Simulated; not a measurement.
# The vacancy V_P in GaP (F-43m) at charge +3

One charge state (+3) of a vacancy in GaP (F-43m), run in a cell of 54 host atoms with 1 P taken out.

Program: an electronic-structure code. Level of theory: plane-wave PAW DFT, r2SCAN and HSE06; relaxation and single points of a defect supercell at fixed charge in a uniform background. Results are calculated unless marked as measured.

**1. Set-up**

The cell holds 53 atoms: 27 Ga and 26 P. Its edges and angles: a = 11.565 Å, b = 11.565 Å, c = 11.565 Å, α = 60.0°, β = 60.0°, γ = 60.0°. It derives from GaP (space group F-43m). Nearest the centre at fractional (0.583, 0.583, 0.250): Ga48 at 2.36 Å, Ga44 at 2.36 Å, Ga32 at 2.36 Å, Ga50 at 2.36 Å, P27 at 3.85 Å, P10 at 3.85 Å, P22 at 3.85 Å, P35 at 3.85 Å. The cell carries charge +3.

As a file:

```xyz
53
Lattice="0.0000 8.1774 8.1774 8.1774 0.0000 8.1774 8.1774 8.1774 0.0000" Properties=species:S:1:pos:R:3 pbc="T T T"
Ga    0.0000    0.0000    0.0000
P     4.0887    4.0887    4.0887
Ga    2.7258    2.7258    0.0000
P     6.8145    6.8145    4.0887
Ga    5.4517    5.4517    0.0000
P     9.5404    9.5404    4.0887
Ga    2.7258    0.0000    2.7258
P     6.8145    4.0887    6.8145
Ga    5.4516    2.7258    2.7258
P     9.5403    6.8145    6.8145
Ga    8.1774    5.4517    2.7258
P    12.2662    9.5404    6.8145
Ga    5.4517    0.0000    5.4517
P     9.5404    4.0887    9.5404
Ga    8.1774    2.7258    5.4517
P    12.2662    6.8145    9.5404
Ga   10.9033    5.4517    5.4517
P    14.9920    9.5404    9.5404
Ga    0.0000    2.7258    2.7258
P     4.0887    6.8145    6.8145
Ga    2.7258    5.4516    2.7258
P     6.8145    9.5403    6.8145
Ga    5.4517    8.1774    2.7258
P     9.5404   12.2662    6.8145
Ga    2.7258    2.7258    5.4516
Ga    5.4516    5.4516    5.4516
P     9.5403    9.5403    9.5403
Ga    8.1774    8.1774    5.4516
P    12.2662   12.2662    9.5403
Ga    5.4517    2.7258    8.1774
P     9.5404    6.8145   12.2662
Ga    8.1774    5.4516    8.1774
P    12.2662    9.5403   12.2662
Ga   10.9033    8.1774    8.1774
P    14.9920   12.2662   12.2662
Ga    0.0000    5.4517    5.4517
P     4.0887    9.5404    9.5404
Ga    2.7258    8.1774    5.4517
P     6.8145   12.2662    9.5404
Ga    5.4517   10.9033    5.4517
P     9.5404   14.9920    9.5404
Ga    2.7258    5.4517    8.1774
P     6.8145    9.5404   12.2662
Ga    5.4516    8.1774    8.1774
P     9.5403   12.2662   12.2662
Ga    8.1774   10.9033    8.1774
P    12.2662   14.9920   12.2662
Ga    5.4517    5.4517   10.9033
P     9.5404    9.5404   14.9920
Ga    8.1774    8.1774   10.9033
P    12.2662   12.2662   14.9920
Ga   10.9033   10.9033   10.9033
P    14.9920   14.9920   14.9920
```

Known beforehand: the electronic dielectric constant, 10.68, and the static one, 12.72, computed on the host (DFPT, PBEsol).

The cell's shortest repeat is 11.6 Å.

**2. Geometry, r2SCAN**

Random displacements of about 0.05 Å break the site symmetry at the start, so that the relaxation can reach a distorted minimum if there is one. Forces are taken on a 2×2×2 shifted mesh. The cell holds 3 electrons fewer than the neutral one, with a uniform background that keeps it neutral on the whole.

The input, qp3.relax/input.yaml:

```yaml
crystal:
  lattice:
    - [0.0, 2.7258125, 2.7258125]
    - [2.7258125, 0.0, 2.7258125]
    - [2.7258125, 2.7258125, 0.0]
  atoms:
    - { symbol: Ga, position: [0.0, 0.0, 0.0] }
    - { symbol: P, position: [0.75, 0.75, 0.75] }
  supercell: [3, 3, 3]
  defects: [{ vacancy: 25 }]
total_charge: 3
basis:
  ecutwfc: 500
  xc_grid: 2
hamiltonian:
  xc: r2scan
  pseudopotentials: { kind: paw, paw: { folder: soft_1 } }
kpoints:
  mp_grid: { grid: [2, 2, 2], shift: [0.5, 0.5, 0.5] }
scf:
  occupations: { method: fixed }
  max_iter: 80
output:
  forces: true
  charged_corrections:
    epsilon: 10.68
    static_epsilon: 12.72
    defect_position: [0.583333, 0.583333, 0.25]
relax:
  f_tol: 0.02
  max_steps: 60
  random_displacement: { amplitude: 0.05, seed: 4470 }
checkpoint:
  write: "../qp3.relax.run"
  compress: false
  write_wavefunctions: true
  write_every: 100000
```

On the command line:

```sh
dft run input.yaml --threads 32 --pin off --max-ram 84787MiB --backend cuda --events-out ev --progress --plain --runs-dir out --max-vram 78GiB
```

Numbers of over 12 decimals in the logs are rounded to 6 here.

Output:

```text
[... repeated set-up lines and file paths are left out, and long positions are rounded to six places ...]
Engine: dft, aarch64-unknown-linux-gnu
Pseudopotentials: kind: paw
Pseudopotential: Ga, paw, valence charge 13, recommended cutoff 500 eV (meta_gga), soft_1/Ga.paw
Pseudopotential: P, paw, valence charge 5, recommended cutoff 500 eV (meta_gga), soft_1/P.paw
Functional definition: r2SCAN
  parameter k0 = 0.174
  parameter k1 = 0.065
  parameter a1 = 4.9479
  exchange = r2scan_x(k0 = k0, k1 = k1, a1 = a1)
  correlation = r2scan_c
[...]
Crystal: 53 atoms, lattice volume = 1093.658 Å³
Basis set: ecut = 500 eV, 27725 PW (Γ), exchange–correlation on 180×180×180 points (8 copies of the dense FFT grid, shifted against one another)
Bands: 292, of which v1, the nominal top of the filled ones, is band 239 counted from 1 (238 counted from 0)
Symmetry: 1 space group operations
k-points: 4 of 8 (time reversal used)
Non-local potential: Ga, projectors of the file, l = 0: 2, l = 1: 2, l = 2: 3, l = 3: 1
Non-local potential: P, projectors of the file, l = 0: 2, l = 1: 2, l = 2: 1
PAW form: soft (Blöchl's): semilocal exchange-correlation on the pseudo side does not see the compensation charge
PAW frozen core: Ga, regenerated for the run's functional (the file was generated under x = pbe(κ = 0.804, μ = 0.219515), c = pbe(β = 0.066725))
PAW frozen core: P, regenerated for the run's functional (the file was generated under x = pbe(κ = 0.804, μ = 0.219515), c = pbe(β = 0.066725))
PAW one-centre angular grid: Ga, 590 points (default); XC on 160 Gauss nodes
PAW one-centre angular grid: P, 302 points (default); XC on 160 Gauss nodes
Initial density: superposition of atomic densities (chi_scale 0.1, normalization cell, long waves kept (reshape's long-wave potential 0.06 eV rms))
Initial wavefunctions: pseudopotential atomic-orbital guess
[...]
Functional: x = r2scan, c = r2scan; τ floored in thin density (d = 2e-4 eV/Å³)
SCF iter   1: F=—  HF=-122125.064837 eV  |Δ(HF+E_count)|=         —  Δρ=6.40e-2  dr2=3.02e1  dr2_τ=3.90e-1  Hψ=3520
preconditioner: auto → Resta (q_TF=auto, 2.377 Å⁻¹)  ε∞=3.6  [insulator: Δε(μ)=0.089 eV  Ē_g=15.161 eV  n_scr=258 (ndim 8)  ℏωp=24.5 eV  f_vac=0.000  ε∞_Penn≈3.6]
SCF iter   2: F=—  HF=-122120.382119 eV  |Δ(HF+E_count)|=    4.68e0  Δρ=3.01e-2  dr2=6.57e0  dr2_τ=3.59e-2  Hψ=2259
[...]
SCF iter  11: F=-122119.793031 eV  HF=-122119.793037 eV  |Δ(HF+E_count)|=   6.77e-7  Δρ=1.82e-5  dr2=9.06e-6  dr2_τ=5.93e-8  Hψ=3509
SCF 1 converged in 11 iterations: F = -122119.793031 eV  dr2 = 9.06e-6
  greatest PAW one-centre occupation: 0.993 electrons in one spin orbital (limit 2), on the Ga atom at site 31 (counted from 0), in its partial waves of l = 2
relax step   1: F+E_penalty+E_count = -122119.79303137 eV  Δ(F+E_penalty+E_count) = +0.000e0 eV  max|allowed force component| = 9.123e-1 eV/Å  Δτ_max = 0.0000 Å  (11 SCF iters, dr2 threshold 1.00e-5 eV, accepted)
[... the SCF cycles and remarks between the steps are left out from here to the last step ...]
relax step   2: F+E_penalty+E_count = -122121.12983964 eV  Δ(F+E_penalty+E_count) = -1.337e0 eV  max|allowed force component| = 7.570e-1 eV/Å  Δτ_max = 0.1790 Å  (8 SCF iters, dr2 threshold 5.20e-5 eV, accepted)
relax step   3: F+E_penalty+E_count = -122121.73059183 eV  Δ(F+E_penalty+E_count) = -6.008e-1 eV  max|allowed force component| = 4.817e-1 eV/Å  Δτ_max = 0.1953 Å  (7 SCF iters, dr2 threshold 3.58e-5 eV, accepted)
relax step   4: F+E_penalty+E_count = -122121.96501780 eV  Δ(F+E_penalty+E_count) = -2.344e-1 eV  max|allowed force component| = 1.292e-1 eV/Å  Δτ_max = 0.1801 Å  (6 SCF iters, dr2 threshold 9.40e-5 eV, accepted)
relax step   5: F+E_penalty+E_count = -122121.98196814 eV  Δ(F+E_penalty+E_count) = -1.695e-2 eV  max|allowed force component| = 2.130e-2 eV/Å  Δτ_max = 0.0171 Å  (7 SCF iters, dr2 threshold 1.20e-6 eV, accepted)
[...]
SCF iter   1: F=—  HF=-122121.979242 eV  |Δ(HF+E_count)|=         —  Δρ=4.87e-4  dr2=1.27e-3  dr2_τ=8.60e-4  Hψ=2656
[...]
SCF iter   7: F=-122121.982518 eV  HF=-122121.982518 eV  |Δ(HF+E_count)|=   8.51e-8  Δρ=9.12e-7  dr2=2.07e-8  dr2_τ=3.12e-10  Hψ=4096
SCF 6 converged in 7 iterations: F = -122121.982518 eV  dr2 = 2.07e-8
relax step   6: F+E_penalty+E_count = -122121.98251816 eV  Δ(F+E_penalty+E_count) = -5.500e-4 eV  max|allowed force component| = 6.765e-3 eV/Å  Δτ_max = 0.0065 Å  (7 SCF iters, accepted)
[...]
NSCF: frozen V_eff on 4 k-points
the band table was solved once a step of the walk had ended and its energy, with any forces and stress, was formed, with the checks that follow a solve (5758 applications of the Hamiltonian). They found nothing against the state; [...]
[...]
iter 1 solved again at ethr=4.42e-12 eV; its pass at ethr=3.10e-3 eV (dr2=2.11e-8 eV) is discarded
SCF iter   1: F=—  HF=-122121.982518 eV  |Δ(HF+E_count)|=         —  Δρ=9.12e-7  dr2=2.07e-8  dr2_τ=3.12e-10  Hψ=4200
[...]
SCF iter   2: F=-122121.982518 eV  HF=-122121.982518 eV  |Δ(HF+E_count)|=   6.80e-9  Δρ=5.99e-7  dr2=9.71e-9  dr2_τ=2.66e-11  Hψ=3096
SCF 7 converged in 2 iterations: F = -122121.982518 eV  dr2 = 9.71e-9
[...]
NSCF: frozen V_eff on 4 k-points
the band table was solved once a step of the walk had ended and its energy, with any forces and stress, was formed, with the checks that follow a solve (4210 applications of the Hamiltonian). They found nothing against the state; [...]
SCF converged after 2 iterations
Free energy (F): -122121.982518 eV
Harris-Foulkes:  -122121.982518 eV  (|F-HF|=7.48e-9)
Internal energy: -122121.982518 eV  (E = F + TS)
E sigma→0 (E₀):  -122121.982518 eV
Fermi energy:    6.457565 eV
--- Per-component energies (eV) ---
  E_band       = -1946.826547
  E_kinetic    = 4761.566252
  E_local      = -46648.185936  (includes V_loc(G=0)·N_el)
  E_nonlocal   = -1635.563965
  E_hartree    = 28121.202033
  E_xc         = -3299.265028
  E_vxc        = -3220.804257  (∫ρ·V_xc dr)
  E_paw        = -68896.697854  (= ΣΔE_a)
  E_vpaw       = -11600.832255  (= ΣTr[D̂ρ^β])
  E_aug_tail   = 0.000844  (compensation charges beyond the density's cutoff)
  E_vtau       = 154.592335  (kinetic-family band-sum trace: ∫τ·v_τ [+ j·A + Jᵃ·Aᵃ] dr)
  E_ewald      = -34505.044203
  E_core_change = -19.994662  (= ΣΔE_core)
  E_smearing   = -0.000000  (= −TS)
  E_closure    = -0.000000  (closes the sum)
  E_deformation_potential = 39.715374  (in the stress; not in F)
  Σ components = -122121.982518   (vs F -122121.982518, Δ=0.00e0)
--- Forces (eV/Å), atoms counted from 1 ---
  atom   1  Ga    -0.00000527     0.00059841    -0.00086869
  atom   2  P     -0.00118748     0.00169104    -0.00186048
  [... 4 atoms left out ...]
  [... 47 more lines of this table ...]
  max |Σ_I F_I| component: 2.98e-4 eV/Å
--- Charged-cell corrections in eV (Makov–Payne, q = +3.000 e, ε = 12.720) ---
  F (periodic)     = -122121.982518  (uncorrected; the corrections below are reported, never added to it)
  E_corr1          = +1.428092  (monopole, q²α_M/2εL)
  F Makov-Payne    = -122120.554426  (F + E_corr1; no measured alignment; for a localised charge, not one spread in a band: unchecked)
  no potential alignment in this run, which stands beside a crystal: run the host's input off dft write-host-input, and read the two finished runs by dft place-levels (neither reads a slab, a wire or a sheet, whose cell leaves a vacuum)
--- Band table (eV) ---
  k-point 0: bands = ["-8.9308", "-8.9218", "-8.9212", "-8.9211", "-8.8326", "-8.8325", "-8.8260", "-8.8258", "-8.8250", "-8.8214", [... rest cut ...]
  k-point 1: bands = ["-8.9307", "-8.9223", "-8.9214", "-8.9204", "-8.8326", "-8.8326", "-8.8258", "-8.8246", "-8.8242", "-8.8220", [... rest cut ...]
--- Relaxed structure (6 steps of the walk, 6 accepted, 0 SCFs on fresh bases) ---
  F+E_penalty+E_count = -122121.98251816 eV   max|allowed force component| = 6.765e-3 eV/Å
  atoms:
    - { symbol: Ga, position: [0.000654, 0.000361, -0.000590] }
    - { symbol: P, position: [0.250705, 0.250443, 0.248953] }
    [... 4 atoms left out ...]
  [... 47 more lines of this table ...]
```

Run time: 9.6 s. Hardware: 1 × NVIDIA GB200 with 32 threads of Arm Neoverse V2, shared host; peak memory 2.9 GiB.

The steps of the relaxation:

| step | energy less that of the first step (eV) | largest force component (eV/Å) |
| --- | --- | --- |
| 1 | 0.0000 | 0.9123 |
| 2 | -1.3368 | 0.7570 |
| 3 | -1.9376 | 0.4817 |
| 4 | -2.1720 | 0.1292 |
| 5 | -2.1889 | 0.0213 |
| 6 | -2.1895 | 0.0068 |

The atoms that moved most (Å, from the sites as typed, ahead of the random displacement, the mean shift of all atoms taken out):

```csv
atom,dx,dy,dz,length
Ga48,-0.293,-0.293,0.292,0.506
Ga44,-0.292,0.292,-0.292,0.506
Ga32,0.292,-0.292,-0.293,0.506
Ga50,0.292,0.292,0.292,0.506
Ga21,0.048,0.014,-0.014,0.052
Ga36,-0.013,0.013,0.049,0.052
Ga26,0.013,0.013,-0.049,0.052
Ga13,0.014,-0.013,0.048,0.052
```

The largest force component ends at 0.0068 eV/Å, within the tolerance of 0.02 eV/Å. The energy fell by 2.19 eV, counted from the randomly displaced start.

Neighbours of the ideal centre at the end:

```csv
atom,distance (Å)
Ga32,2.862
Ga44,2.865
Ga48,2.870
Ga50,2.871
P10,3.873
P8,3.873
P22,3.874
P20,3.874
P14,3.875
P29,3.877
P27,3.878
P37,3.879
P35,3.880
P31,3.881
P47,3.882
P43,3.883
```

(Part 1 of 2 ends here.)

[Logs are printed without paths, hosts, clocks, repeated set-up lines and the standing remarks that a program may print on its own settings, such as how far it seeks lower states.]

[Hosts, paths, dates, database ids (printed as entryN), source tags and the programs' standing remarks are cut or masked in the printed files.]

[A defect's name tells the site on which it was built; relaxed atoms can leave that site.]

[For some hosts the program warned that the k-mesh of the response run may be too coarse for force constants and the static dielectric constant; such warnings are not shown here.]
